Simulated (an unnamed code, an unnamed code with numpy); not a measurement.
# Band extrema and thermoelectric coefficients of SnO2, part 3 of 3

How do electrons and holes move in SnO2? Find the band edges, their curvature and the transport coefficients against doping.

unnamed code; DFT PBEsol, scalar-relativistic, plane waves, PAW; PAW set soft_1.

So far, gap on the ground-state mesh (eV): step 2 (a first look on a coarse mesh) 1.57; step 3 (relaxing cell and atoms, k-mesh 8×8×8, smearing width 0.02 eV) 1.55. The relaxed cell has a = 4.011, c = 10.244 Å (conventional setting).

**6. Locating the extrema**

An extremum need not lie on a mesh point. Small steps around each candidate give slope and curvature, and a Newton step moves towards the true extremum.

input.yaml

```yaml
crystal:
  lattice:
    - [-2.0056318197, 2.0056318197, 5.1219220373]
    - [2.0056318197, -2.0056318197, 5.1219220373]
    - [2.0056318197, 2.0056318197, -5.1219220373]
  atoms:
    - { symbol: Sn, position: [0.75, 0.25, 0.5] }
    - { symbol: Sn, position: [0.0, 0.0, 0.0] }
    - { symbol: O, position: [0.7970657986, 0.7970657986, 0.0] }
    - { symbol: O, position: [0.9529342014, 0.4529342014, 0.5] }
    - { symbol: O, position: [0.2029342014, 0.2029342014, 0.0] }
    - { symbol: O, position: [0.5470657986, 0.0470657986, 0.5] }
kpoints:
  mp_grid: { grid: [8, 8, 8] }
hamiltonian:
  xc: pbesol
  pseudopotentials: { kind: paw, paw: { folder: soft_1 }, xc_functional: pbe }
scf:
  occupations: { method: gaussian, width: 0.01 }
  n_extra_bands: 12
output:
  eigenvalues: true
  eigenstates:
    kpoints:
      - [0.083333333, 0.083333333, 0.333333333]
      - [0.060959717, 0.105706949, 0.355706949]
      - [0.105706949, 0.060959717, 0.355706949]
      - [0.140470399, 0.140470399, 0.276196268]
      - [0.083333333, 0.083333333, 0.364974404]
      - [0.051692262, 0.114974404, 0.333333333]
      - [0.107914804, 0.139555875, 0.308751862]
      - [0.027110791, 0.058751862, 0.389555875]
      - [0.139555875, 0.107914804, 0.308751862]
      - [0.058751862, 0.027110791, 0.389555875]
      - [0.105706949, 0.060959717, 0.310959717]
      - [0.060959717, 0.105706949, 0.310959717]
      - [0.026196268, 0.026196268, 0.390470399]
      - [0.083333333, 0.083333333, 0.301692262]
      - [0.114974404, 0.051692262, 0.333333333]
      - [0.058751862, 0.027110791, 0.357914804]
      - [0.139555875, 0.107914804, 0.277110791]
      - [0.027110791, 0.058751862, 0.357914804]
      - [0.107914804, 0.139555875, 0.277110791]
basis:
  ecutwfc: 600.0
checkpoint:
  read: start.run
  write: ck
  compress: false
  write_wavefunctions: false
  write_every: 100000
```

The run is started by

```
> dft run input.yaml --threads 4 --pin off --max-ram 16384MiB --backend cpu --events-out ev --progress --plain --runs-dir out
```

Numbers of over 12 decimals in the logs are rounded to 6 here.

The program printed:

```text
[...]
Crystal: 6 atoms, lattice volume = 82.413 Å³
Basis set: ecut = 600 eV, 2737 PW (Γ), FFT grids on a1+a3, a2+a3, a3
Bands: 38, of which v1, the nominal top of the filled ones, is band 26 counted from 1 (25 counted from 0)
Symmetry: 16 space group operations
[...]
k-points: 59 of 512
[...]
SCF iter   2: F=-14142.808371 eV  HF=-14142.808371 eV  |F-HF|=2.36e-11  |Δ(HF+E_count)|=   1.74e-8  Δρ=3.53e-7  dr2=1.01e-10  ethr=1.00e-12  ⟨swp⟩=6.4  Hψ=8750  notcnv=0
SCF 1 converged in 2 iterations: F = -14142.808371 eV  dr2 = 1.01e-10
[...]
SCF converged after 2 iterations
Free energy (F): -14142.808371 eV
[...]
Internal energy: -14142.808371 eV  (E = F + TS)
E sigma→0 (E₀):  -14142.808371 eV
Fermi energy:    7.602248 eV
[...]
--- Band table (eV; the first three rows and the last of 59) ---
  k-point 0: bands = [... 22 lower, 6.1763, 6.1763, 6.4602, 6.4602, 8.3749, 12.3437, 16.0725, 16.5727, ... 8 higher]
  k-point 1: bands = [... 22 lower, 5.7167, 6.2160, 6.2350, 6.5410, 9.3432, 12.4508, 16.3396, 16.5172, ... 8 higher]
  k-point 2: bands = [... 22 lower, 5.6886, 6.0158, 6.3061, 6.7036, 11.0390, 12.8616, 15.8278, 16.0622, ... 8 higher]
  k-point 58: bands = [... 22 lower, 5.8156, 5.8156, 6.5613, 6.5613, 11.0338, 11.0338, 14.4010, 14.4010, ... 8 higher]
```

Wall time 5.3 s (4 threads of Arm Neoverse V1, shared host); peak memory 0.54 GiB; 20 s of CPU time.

**7. Search between mesh points**

input.yaml, the sections that differ from step 6:

```yaml
output:
  eigenvalues: true
  eigenstates:
    kpoints:
      - [0.143651163, 0.143651163, 0.293724422]
      - [0.136193291, 0.151109035, 0.301182294]
      - [0.151109035, 0.136193291, 0.301182294]
      - [0.162696852, 0.162696852, 0.274678734]
      - [0.143651163, 0.143651163, 0.304271446]
      - [0.13310414, 0.154198187, 0.293724422]
      - [0.151844987, 0.162392011, 0.285530599]
      - [0.124910316, 0.13545734, 0.31246527]
      - [0.162392011, 0.151844987, 0.285530599]
      - [0.13545734, 0.124910316, 0.31246527]
      - [0.151109035, 0.136193291, 0.28626655]
      - [0.136193291, 0.151109035, 0.28626655]
      - [0.124605475, 0.124605475, 0.312770111]
      - [0.143651163, 0.143651163, 0.283177399]
      - [0.154198187, 0.13310414, 0.293724422]
      - [0.13545734, 0.124910316, 0.301918246]
      - [0.162392011, 0.151844987, 0.274983575]
      - [0.124910316, 0.13545734, 0.301918246]
      - [0.151844987, 0.162392011, 0.274983575]
# crystal, kpoints, hamiltonian, scf, basis, checkpoint: as in step 6
```

The program printed:

```text
[...]
Crystal: 6 atoms, lattice volume = 82.413 Å³
Basis set: ecut = 600 eV, 2737 PW (Γ), FFT grids on a1+a3, a2+a3, a3
Bands: 38, of which v1, the nominal top of the filled ones, is band 26 counted from 1 (25 counted from 0)
Symmetry: 16 space group operations
[...]
k-points: 59 of 512
[...]
--- Band table (eV; the first three rows and the last of 59) ---
  k-point 0: bands = [... 22 lower, 6.1763, 6.1763, 6.4602, 6.4602, 8.3749, 12.3437, 16.0725, 16.5727, ... 8 higher]
  k-point 1: bands = [... 22 lower, 5.7167, 6.2160, 6.2350, 6.5410, 9.3432, 12.4508, 16.3396, 16.5172, ... 8 higher]
  k-point 2: bands = [... 22 lower, 5.6886, 6.0158, 6.3061, 6.7036, 11.0390, 12.8616, 15.8278, 16.0622, ... 8 higher]
  k-point 58: bands = [... 22 lower, 5.8156, 5.8156, 6.5613, 6.5613, 11.0338, 11.0338, 14.4010, 14.4010, ... 8 higher]
[key lines of the parts left out:]
SCF converged after 2 iterations
Free energy (F): -14142.808371 eV
Fermi energy:    7.602248 eV
```

Elapsed: 5.2 s, on 4 threads; peak memory 0.54 GiB; 19 s of CPU time.

**8. Effective masses**

The curvature is taken from levels at small steps around each extremum, in 13 directions and at two step lengths.

input.yaml, the sections that differ from step 7:

```yaml
output:
  eigenvalues: true
  eigenstates:
    kpoints:
      - [0.0, 0.0, 0.0]
      - [-0.00255365, 0.00255365, 0.00255365]
      - [0.00255365, -0.00255365, 0.00255365]
      - [0.006521434, 0.006521434, -0.006521434]
      - [0.0, 0.0, 0.003611406]
      - [-0.003611406, 0.003611406, 0.0]
      - [0.002805647, 0.006417053, -0.002805647]
      - [-0.006417053, -0.002805647, 0.006417053]
      [... 151 more points cut here ...]
# crystal, kpoints, hamiltonian, scf, basis, checkpoint: as in step 7
```

The program printed:

```text
[...]
Crystal: 6 atoms, lattice volume = 82.413 Å³
Basis set: ecut = 600 eV, 2737 PW (Γ), FFT grids on a1+a3, a2+a3, a3
Bands: 38, of which v1, the nominal top of the filled ones, is band 26 counted from 1 (25 counted from 0)
Symmetry: 16 space group operations
[...]
k-points: 59 of 512
[...]
SCF iter   2: F=-14142.808371 eV  HF=-14142.808371 eV  |F-HF|=2.36e-11  |Δ(HF+E_count)|=   1.74e-8  Δρ=3.53e-7  dr2=1.01e-10  ethr=1.00e-12  ⟨swp⟩=6.4  Hψ=8750  notcnv=0
SCF 1 converged in 2 iterations: F = -14142.808371 eV  dr2 = 1.01e-10
[...]
SCF converged after 2 iterations
Free energy (F): -14142.808371 eV
[...]
Internal energy: -14142.808371 eV  (E = F + TS)
E sigma→0 (E₀):  -14142.808371 eV
Fermi energy:    7.602248 eV
[...]
--- Band table (eV; the first three rows and the last of 59) ---
  k-point 0: bands = [... 22 lower, 6.1763, 6.1763, 6.4602, 6.4602, 8.3749, 12.3437, 16.0725, 16.5727, ... 8 higher]
  k-point 1: bands = [... 22 lower, 5.7167, 6.2160, 6.2350, 6.5410, 9.3432, 12.4508, 16.3396, 16.5172, ... 8 higher]
  k-point 2: bands = [... 22 lower, 5.6886, 6.0158, 6.3061, 6.7036, 11.0390, 12.8616, 15.8278, 16.0622, ... 8 higher]
  k-point 58: bands = [... 22 lower, 5.8156, 5.8156, 6.5613, 6.5613, 11.0338, 11.0338, 14.4010, 14.4010, ... 8 higher]
```

Wall time 13 s (4 threads); peak memory 0.64 GiB.

Numbers from this step:

| Property | Result |
| --- | --- |
| gap | 1.541 eV |
| least direct gap at the extrema | 1.915 eV |

Principal masses from central differences at 0.008 and 0.03 1/Å; none where several bands meet, where no mass tensor could be fitted or where the gap at the point is too small for a parabola. Band extrema:

```csv
band,point,k1,k2,k3,valleys in the zone,degeneracy,E - E_VBM (eV),direct gap there (eV),m1 (m_e),m2 (m_e),m3 (m_e),DOS mass of one valley (m_e),conductivity mass (m_e),non-parabolicity (1/eV)
conduction,Γ,0,0,0,1,1,1.541,1.915,0.202,0.225,0.225,0.217,0.217,-
valence,"(0.17,0.17,0.28)",0.1667,0.1667,0.28,8,1,0,6.748,2.29,2.67,21.3,5.07,3.5,-
valence,P,0.25,0.25,0.25,2,2,-0.0042,7.152,-,-,-,-,-,-
```

Cartesian directions of the cell. Directional masses, by row:

```csv
band,point,branch from the edge,offset from the edge (eV),m along 100 (m_e),m along 010 (m_e),m along 001 (m_e),m along 110 (m_e),m along 101 (m_e),m along 011 (m_e),m along 111 (m_e)
conduction,Γ,1,0,0.225,0.225,0.202,0.225,0.213,0.213,0.217
valence,"(0.17,0.17,0.28)",1,0,2.98,2.98,5.41,3.35,7.74,7.74,11.8
valence,"(0.17,0.17,0.28)",2,0.081,2.27,2.27,9.8,1.37,1.9,1.9,1.16
valence,P,1,0,-,-,3.22,-,-,-,-
valence,P,2,0,0.242,0.242,3.22,0.242,0.332,0.332,0.292
```

The refined gap is 1.541 eV, 4 meV under the value on the ground-state mesh, which misses an extremum.

**9. Boltzmann transport at constant relaxation time**

Boltzmann transport with one relaxation time: doping only moves the chemical potential, and τ drops out of the Seebeck and Hall coefficients.

This step: DFT PBEsol, scalar-relativistic, plane waves, PAW; PAW set soft_1 (unnamed code with numpy post-processing).

This step gave:

* hole density-of-states mass at 300 K: 13.3 m_e, all valleys
* electron density-of-states mass at 300 K: 0.218 m_e, all valleys; rough where light
* gap used: 1.541 eV

Rigid bands, constant relaxation time; rows that the mesh does not resolve are left out; y agrees with x. Transport, by row, the first 40 of 46 rows:

```csv
T (K),"doping (cm^-3, + holes)",mu - E_VBM (eV),S x (uV/K),S z (uV/K),sigma/tau x (1/(Ω m s)),sigma/tau z (1/(Ω m s)),kappa_e/tau x (W/(m K s)),kappa_e/tau z (W/(m K s)),S² sigma/tau x (W/(m K² s)),S² sigma/tau z (W/(m K² s)),"R_H, B along z (cm³/C)",Lorenz number (1e-8 V²/K²),conductivity mass (m_e),minority/majority carriers,mean S with tau ~ 1/DOS (uV/K)
300,-1.00e21,2.693,-9.7,-8.8,6.81e19,6.48e19,4.94e14,4.73e14,6.35e9,5.01e9,-0.00622,2.42,0.421,7.10e-46,-1.6
300,-3.00e20,2.148,-17.6,-16.6,2.61e19,2.70e19,1.89e14,1.96e14,8.13e9,7.45e9,-0.0208,2.42,0.32,3.30e-36,-6.5
300,-1.00e20,1.861,-33.9,-33.2,1.00e19,1.08e19,7.21e13,7.73e13,1.15e10,1.19e10,-0.0624,2.39,0.273,6.70e-31,-17.2
300,-3.00e19,1.691,-68.4,-68.8,3.35e18,3.61e18,2.27e13,2.45e13,1.57e10,1.71e10,-0.208,2.26,0.246,1.60e-27,-40.9
300,-1.00e19,1.609,-124.4,-125.5,1.18e18,1.26e18,7.35e12,7.88e12,1.83e10,1.99e10,-0.625,2.08,0.233,1.20e-25,-85.4
300,-3.00e18,1.556,-209.4,-210.5,3.64e17,3.87e17,2.11e12,2.25e12,1.60e10,1.72e10,-2.08,1.93,0.227,3.00e-24,-162.5
300,-1.00e18,1.52,-297.9,-299.1,1.23e17,1.30e17,6.87e11,7.34e11,1.09e10,1.16e10,-6.25,1.87,0.225,3.50e-23,-248.1
300,-1.00e17,1.458,-493.4,-494.7,1.23e16,1.30e16,6.80e10,7.26e10,3.00e9,3.19e9,-62.5,1.85,0.224,4.00e-21,-442.2
300,1.00e17,0.2433,992.8,985,8.88e14,2.66e14,4.10e9,1.16e9,8.75e8,2.58e8,56.8,1.53,4.14,4.00e-21,984
300,1.00e18,0.1837,794.4,786.6,8.88e15,2.66e15,4.10e10,1.16e10,5.60e9,1.65e9,5.68,1.53,4.14,4.00e-23,785.6
300,3.00e18,0.1553,699.7,692,2.66e16,7.98e15,1.23e11,3.47e10,1.30e10,3.82e9,1.89,1.53,4.14,4.50e-24,690.9
300,1.00e19,0.1241,596,588.2,8.88e16,2.66e16,4.11e11,1.16e11,3.15e10,9.20e9,0.568,1.53,4.14,4.00e-25,587.2
300,3.00e19,0.0955,501.3,493.5,2.66e17,7.98e16,1.23e12,3.48e11,6.69e10,1.94e10,0.189,1.53,4.14,4.40e-26,492.5
300,1.00e20,0.0637,397.7,389.9,8.87e17,2.65e17,4.14e12,1.17e12,1.40e11,4.03e10,0.0567,1.54,4.14,3.90e-27,388.9
300,3.00e20,0.0334,303.3,295.4,2.66e18,7.92e17,1.27e13,3.56e12,2.45e11,6.91e10,0.0188,1.58,4.15,4.00e-28,294.4
300,1.00e21,-0.0048,201.1,193,8.82e18,2.59e18,4.47e13,1.26e13,3.57e11,9.65e10,0.00552,1.68,4.18,2.70e-29,192.1
600,-3.00e20,2.143,-35.9,-33.6,2.59e19,2.68e19,3.71e14,3.81e14,3.34e10,3.01e10,-0.0208,2.38,0.322,8.80e-18,-13.4
600,-1.00e20,1.853,-66.7,-65.2,9.93e18,1.07e19,1.36e14,1.44e14,4.41e10,4.53e10,-0.0626,2.27,0.277,7.30e-15,-35.6
600,-3.00e19,1.675,-125.5,-125.5,3.26e18,3.52e18,4.07e13,4.35e13,5.13e10,5.54e10,-0.209,2.08,0.253,7.60e-13,-83.6
600,-1.00e19,1.578,-201.1,-201.8,1.13e18,1.22e18,1.32e13,1.41e13,4.57e10,4.95e10,-0.627,1.94,0.243,1.50e-11,-152.2
600,-3.00e18,1.5,-297,-297.9,3.45e17,3.70e17,3.89e12,4.16e12,3.05e10,3.28e10,-2.09,1.88,0.239,2.20e-10,-244.6
600,-1.00e18,1.439,-389.3,-390.3,1.16e17,1.24e17,1.29e12,1.38e12,1.75e10,1.89e10,-6.27,1.86,0.238,2.20e-9,-335.8
600,-1.00e17,1.318,-586.7,-587.7,1.16e16,1.24e16,1.28e11,1.37e11,3.99e9,4.29e9,-62.7,1.85,0.237,2.30e-7,-532.6
600,1.00e17,0.5269,1058,1053,8.72e14,2.46e14,7.83e9,2.28e9,9.76e8,2.73e8,47.6,1.5,4.25,2.30e-7,1039
600,1.00e18,0.4079,859.6,854.2,8.72e15,2.46e15,7.82e10,2.27e10,6.44e9,1.80e9,4.76,1.5,4.25,2.30e-9,844
600,3.00e18,0.351,764.9,759.6,2.62e16,7.39e15,2.35e11,6.80e10,1.53e10,4.27e9,1.59,1.5,4.25,2.50e-10,749.3
600,1.00e19,0.2887,661.2,655.8,8.72e16,2.46e16,7.82e11,2.27e11,3.81e10,1.06e10,0.476,1.5,4.25,2.30e-11,645.6
600,3.00e19,0.2318,566.5,561.2,2.62e17,7.39e16,2.35e12,6.80e11,8.40e10,2.33e10,0.159,1.5,4.25,2.50e-12,550.9
600,1.00e20,0.1689,462.8,457.5,8.72e17,2.46e17,7.84e12,2.27e12,1.87e11,5.15e10,0.0475,1.5,4.25,2.30e-13,447.2
600,3.00e20,0.1103,368.3,363.2,2.61e18,7.36e17,2.37e13,6.87e12,3.55e11,9.71e10,0.0157,1.52,4.25,2.40e-14,352.5
600,1.00e21,0.0416,265.2,260.6,8.70e18,2.43e18,8.08e13,2.34e13,6.12e11,1.65e11,0.00459,1.55,4.26,1.90e-15,248.9
900,-3.00e20,2.135,-53.6,-50.3,2.57e19,2.64e19,5.37e14,5.48e14,7.38e10,6.70e10,-0.0209,2.31,0.326,1.60e-11,-21.2
900,-1.00e20,1.839,-96.7,-94.4,9.76e18,1.04e19,1.90e14,1.99e14,9.12e10,9.29e10,-0.0627,2.15,0.282,2.20e-9,-55.3
900,-3.00e19,1.647,-169.5,-168.6,3.16e18,3.40e18,5.67e13,5.98e13,9.08e10,9.66e10,-0.209,1.98,0.261,8.50e-8,-119.9
900,-1.00e19,1.53,-252.6,-252.2,1.08e18,1.17e18,1.86e13,1.97e13,6.92e10,7.42e10,-0.629,1.9,0.253,1.20e-6,-198.7
900,-3.00e18,1.424,-351.8,-351.7,3.29e17,3.54e17,5.55e12,5.85e12,4.08e10,4.38e10,-2.1,1.86,0.25,1.50e-5,-296.1
900,-1.00e18,1.335,-445.1,-445.1,1.10e17,1.18e17,1.85e12,1.95e12,2.18e10,2.34e10,-6.29,1.85,0.25,1.40e-4,-388.8
900,-1.00e17,1.156,-639.5,-641.1,1.12e16,1.20e16,2.34e11,2.11e11,4.58e9,4.94e9,-61.9,2.19,0.249,0.014,-585.2
900,1.00e17,0.8261,761.6,212.4,1.01e15,4.06e14,5.44e11,3.99e11,5.83e8,18300000,-80.4,68.4,3.55,0.014,-916.8
900,1.00e18,0.6486,891.9,880.4,8.37e15,2.34e15,1.67e11,1.00e11,6.66e9,1.82e9,3.9,2.53,4.43,1.50e-4,142.8
```

Mean of the diagonal. The Seebeck coefficient by p-type doping:

```csv
p-type doping (cm^-3),300 K (μV/K),600 K (μV/K),900 K (μV/K)
1.0e17,990,1056,579
1.0e18,792,858,888
3.0e18,697,763,800
1.0e19,593,659,698
3.0e19,499,565,603
1.0e20,395,461,499
3.0e20,301,367,405
1.0e21,198,264,301
```

The density of states has structure finer than the step of the table below, so its rows give means over 0.2 eV, whole bins alone (the curve runs from -1.5 to 3.04 eV). Peaks (eV: height): -1.32: 5.96, -1.18: 6.85, -0.80: 12.2, -0.50: 11.3, -0.38: 12.3.

Density of states against energy, zero at the valence-band maximum; means over each step:

```csv
energy (eV),density of states (states/eV/cell)
-1.4,4.69
-1.2,5.15
-1.0,5.32
-0.8,10.3
-0.6,9.05
-0.4,10.1
-0.2,5.67
0.0,2.16
0.2,0
0.4,0
0.6,0
0.8,0
1.0,0
1.2,0
1.4,0
1.6,0.0130
1.8,0.0367
2.0,0.0567
2.2,0.0781
2.4,0.103
2.6,0.130
2.8,0.160
```

Settings: bands on 12×12×12 points, 1024 star functions (5 a point), sums on 77×77×99; no shift of the gap.

The thermal density-of-states mass of electrons, 0.22 mₑ, agrees with 0.22 mₑ from the curvature and the valley count.

**10. Outcome**

| Quantity | Value |
| --- | --- |
| gap | 1.541 eV, indirect |
| valence-band maximum | k = (0.17, 0.17, 0.28) |
| conduction-band minimum | Γ |
| electron masses (mₑ) | 0.202, 0.225, 0.225 |
| hole masses (mₑ) | 2.29, 2.67, 21.3 |
| hole valleys | 8 |
| Seebeck coefficient at 300 K, n-type 1e19 cm⁻³ (x, y, z) | -124, -124, -126 µV/K |
| Seebeck coefficient at 300 K, p-type 1e19 cm⁻³ (x, y, z) | 596, 596, 588 µV/K |

SnO2 has an indirect gap of 1.54 eV at this level, from k = (0.17, 0.17, 0.28) to Γ, with conductivity masses of 0.22 mₑ (from the curvature) for electrons and 3.5 mₑ for holes. The conduction valley is nearly isotropic. At 1e20 cm⁻³ and 300 K the power factor over τ is larger for holes, by a factor of 9.2; equal relaxation times are assumed, which favours heavy bands. Between 1e17 and 1e18 cm⁻³ the Seebeck coefficient of holes falls by 198 µV/K, the (k/e) ln 10 = 198 µV/K a decade of a non-degenerate gas. At 300 K and 1e18 cm⁻³ the holes give a Lorenz number of 1.53e-8 V²/K², against 1.86e-8 for one parabolic band: bands that are flat along one direction or narrow against kT pull it down (1.49e-8 in two dimensions). Holes this heavy tend to trap themselves as small polarons, for which band transport fails. Semilocal functionals usually give gaps that are too small, and light masses that are too light along with them. Spin–orbit coupling is left out, which can shift and split bands of the heavier elements. A valley off the symmetry points is so flat that its masses mean little at room temperature. The PAW files were made for PBE, whichever functional acts on the valence electrons.

[Launcher and loader lines and one remark on files are left out of these logs.]

[Logs are printed without paths, hosts, clocks, repeated set-up lines and the standing remarks that a program may print on its own settings, such as how far it seeks lower states.]

[Hosts, paths, dates, database ids (printed as entryN), source tags and the programs' standing remarks are cut or masked in the printed files.]
